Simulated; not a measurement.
Entries from a set of simulations; values are calculated unless marked as measured.

```
! title: SnS (Pnma): spin-orbit coupling beyond the local functionals
! method: DFT, HSE06 with spin-orbit coupling, plane waves, PAW (and 1 further level or step)
! program: unnamed code
! settings of one run: cutoff 420 eV, 2×4×4 k-mesh, smearing width 0.02 eV, default PAW
! cost: 2 runs, 3.5 min in all on 1 × NVIDIA H100 80GB HBM3 (shared by 6 runs) with 3 threads of AMD EPYC 7R13 (Zen 3), shared host (the runs of this entry)
! notes: The cell and positions come from the Crystallography Open Database and are kept as given unless a step says otherwise. The lattice is static and excitons are left out.
! HSE06: 1.12 eV
! HSE06+SOC: 1.11 eV
CELL_PARAMETERS angstrom
11.20000 0.00000 0.00000
0.00000 3.98700 0.00000
0.00000 0.00000 4.33400
ATOMIC_POSITIONS crystal
Sn 0.11940 0.25000 0.11980
Sn 0.38060 0.75000 0.61980
Sn 0.61940 0.25000 0.38020
Sn 0.88060 0.75000 0.88020
S 0.85080 0.25000 0.47930
S 0.64920 0.75000 0.97930
S 0.35080 0.25000 0.02070
S 0.14920 0.75000 0.52070
```

[Paths, hosts, dates, memory and timing lines, banners, echoed tables and standing remarks are left out of the program output.]

[Logs are printed without paths, hosts, clocks, repeated set-up lines and the standing remarks that a program may print on its own settings, such as how far it seeks lower states.]

[Runs of the session that timed out or met a known fault of the program may be left out.]

[Cells called generated may have been cut or substituted from an entry of the Crystallography Open Database or the Materials Project.]

[Hosts, paths, dates, database ids (printed as entryN), source tags and the programs' standing remarks are cut or masked in the printed files.]
